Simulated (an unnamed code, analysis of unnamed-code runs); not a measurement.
# Migration in Li3As (P6_3/mmc): H_i hop between interstitial places, charge 0, part 2 of 4

Wanted: path and barrier of a jump of H in Li3As (P6_3/mmc) at charge 0. The case: H_i hop between interstitial places, in a cell of 32 host atoms with 1 H put in.

unnamed code; plane-wave PAW DFT, PBEsol; nudged elastic band between two relaxed defect structures.

So far: The starting structure; Relaxation of the start point, charge 0.

## 3. Relaxation of the end point, charge 0

Level of this step: plane-wave PAW DFT, PBEsol; relaxation of all atoms of a defect supercell (unnamed code).

The end point is relaxed in the same cell and settings, so that the two energies compare.

q0_M1.end/input.yaml

```yaml
crystal:
  lattice:
    - [-6.49354879, 3.7490522, 7.72919094]
    - [6.49354879, -3.7490522, 7.72919094]
    - [2.1645163, 3.74905214, -7.72919094]
  atoms:
    - { symbol: Li, position: [0.125, 0.125, 0.0] }
    - { symbol: Li, position: [0.125, 0.625, 0.5] }
[... 1 atom line left out ...]
    - { symbol: Li, position: [0.625, 0.625, 0.0] }
    - { symbol: Li, position: [0.375, 0.375, 0.0] }
[... 7 atom lines left out ...]
    - { symbol: Li, position: [0.20898404, 0.3756507, 0.5] }
[... 1 atom line left out ...]
    - { symbol: Li, position: [0.70898404, 0.3756507, 0.0] }
    - { symbol: Li, position: [0.70898404, 0.8756507, 0.5] }
[... 4 atom lines left out ...]
    - { symbol: Li, position: [0.29101596, 0.1243493, 0.5] }
    - { symbol: Li, position: [0.29101596, 0.6243493, 0.0] }
[... 1 atom line left out ...]
    - { symbol: Li, position: [0.79101596, 0.6243493, 0.5] }
    - { symbol: As, position: [0.45833333, 0.29166667, 0.5] }
    - { symbol: As, position: [0.45833333, 0.79166667, 0.0] }
[... 1 atom line left out ...]
    - { symbol: As, position: [0.95833333, 0.79166667, 0.5] }
[... 4 atom lines left out ...]
    - { symbol: H, position: [0.5788, 0.5788, 1.1575] }
basis:
  ecutwfc: 420
  xc_grid: 2
hamiltonian:
  xc: pbesol
kpoints:
  mp_grid: { grid: [1, 1, 1], shift: [0.25, 0.25, 0.25] }
magnetization:
  spin_polarized: true
  initial_magnetization: 1
  spin_locking: { lock_magnetization: hard }
scf:
  occupations: { method: fixed }
  max_iter: 100
output:
  forces: true
relax:
  f_tol: 0.015
  max_steps: 70
  random_displacement: { amplitude: 0.03, seed: 6157 }
```

On the command line:

```console
> dft run input.yaml --threads 4 --pin off --max-ram 7536MiB --backend cpu --events-out ev --progress --plain --runs-dir out
```

Numbers of over 12 decimals in the logs are rounded to 6 here.

Log:

```text
[...]
Crystal: 33 atoms, lattice volume = 501.772 Å³
Basis set: ecut = 420 eV, 9799 PW (Γ), exchange–correlation on 144×144×120 points (8 copies of the dense FFT grid, shifted against one another)
Bands: 130, of which v1, the nominal top of the filled ones, is band 97 counted from 1 (96 counted from 0)
Symmetry: 1 space group operations
k-points: 1
[...]
Starting moments: Σ|m| = 1 μB on 33 of 33 sites
[...]
SCF iter   8: F=-43414.401329 eV  HF=-43414.401330 eV  |F-HF|=7.19e-7  |Δ(HF+E_count)|=   1.60e-6  Δρ=3.35e-6 (↑3.35e-6 ↓3.32e-6)  dr2=4.62e-7  dr2_m=4.82e-9  M=1.000 μB ∫|m|=1.078 μB  ethr=1.98e-9  ⟨swp⟩=3.0  Hψ=606  notcnv=0
SCF 1 converged in 8 iterations: F = -43414.401329 eV  dr2 = 4.62e-7
[...]
- { symbol: Li, position: [0.625942, 0.620281, -0.002674] }
    - { symbol: Li, position: [0.403201, 0.408011, 0.006948] }
    - { symbol: Li, position: [0.359269, 0.869894, 0.495976] }
    - { symbol: Li, position: [0.863208, 0.372234, 0.501550] }
    - { symbol: Li, position: [0.869946, 0.881064, 0.000883] }
[...]
- { symbol: Li, position: [0.286765, 0.116794, 0.488192] }
    - { symbol: Li, position: [0.280840, 0.631074, -0.003614] }
    - { symbol: Li, position: [0.785937, 0.127213, -0.005072] }
    - { symbol: Li, position: [0.793254, 0.623014, 0.504077] }
    - { symbol: As, position: [0.457041, 0.289711, 0.496978] }
    - { symbol: As, position: [0.457815, 0.793487, 0.001187] }
    - { symbol: As, position: [0.958269, 0.293050, 0.001037] }
    - { symbol: As, position: [0.966620, 0.798454, 0.508678] }
    - { symbol: As, position: [0.041982, 0.211407, 0.503356] }
    - { symbol: As, position: [0.039697, 0.710725, -0.000731] }
    - { symbol: As, position: [0.537210, 0.203124, -0.001136] }
    - { symbol: As, position: [0.537739, 0.709232, 0.502272] }
    - { symbol: H, position: [0.635472, 0.575896, 1.175590] }
[key lines of the parts left out:]
SCF converged after 7 iterations
Magnetization: 1.0000 μB (97.0000 up, 96.0000 down)
Free energy (F): -43414.665320 eV
Fermi energy:    4.209056 (↑ 4.209056, ↓ 3.815249) eV
```

The job ended after 68 s (4 threads of Arm Neoverse V1, shared host; peak memory 1 GiB; 4.4 min of CPU time).

Relaxation path:

```csv
step,energy less that of the first step (eV),largest force component (eV/Å)
1,0.0000,0.3785
2,-0.1169,0.2595
3,-0.1870,0.2031
4,-0.2350,0.0695
5,-0.2243,0.2531
6,-0.2487,0.0355
7,-0.2578,0.0166
8,-0.2620,0.0324
9,-0.2636,0.0176
10,-0.2571,0.1062
11,-0.2640,0.0130
```

Relaxation steps 5, 10 were tried and not accepted.

The atoms that moved most (Å, from the sites as typed, ahead of the random displacement, the mean shift of all atoms taken out):

```csv
atom,dx,dy,dz,length
H33,-0.347,0.288,0.277,0.529
Li5,0.047,0.005,0.421,0.423
Li3,-0.047,0.046,-0.217,0.227
Li16,-0.170,-0.036,-0.070,0.188
Li15,0.143,-0.075,-0.057,0.171
Li9,-0.130,0.089,0.012,0.158
Li6,0.061,-0.058,-0.129,0.154
Li17,-0.036,0.141,-0.007,0.146
```

Neighbours of H33 at the end:

```csv
atom,distance (Å)
Li4,1.863
Li24,1.903
Li5,1.992
Li16,2.051
Li15,2.062
As28,2.377
As31,3.162
As32,3.172
Li21,3.226
```

This step gave:

```
free energy                                                                                       : -43414.6653 eV
total moment                                                                                      : 1 μB
integral of the absolute spin density                                                             : 1.069 μB
spin contamination                                                                                : 0.002111
largest move from the ideal geometry of this structure, a common shift of the far atoms taken out : 0.5471 Å
```

The relaxation gained 0.264 eV and ended with a largest force component of 0.013 eV/Å. The end lies within 1 meV of the start.

(Part 2 of 4 ends here.)

[Logs are printed without paths, hosts, clocks, repeated set-up lines and the standing remarks that a program may print on its own settings, such as how far it seeks lower states.]

[Hosts, paths, dates, database ids (printed as entryN), source tags and the programs' standing remarks are cut or masked in the printed files.]
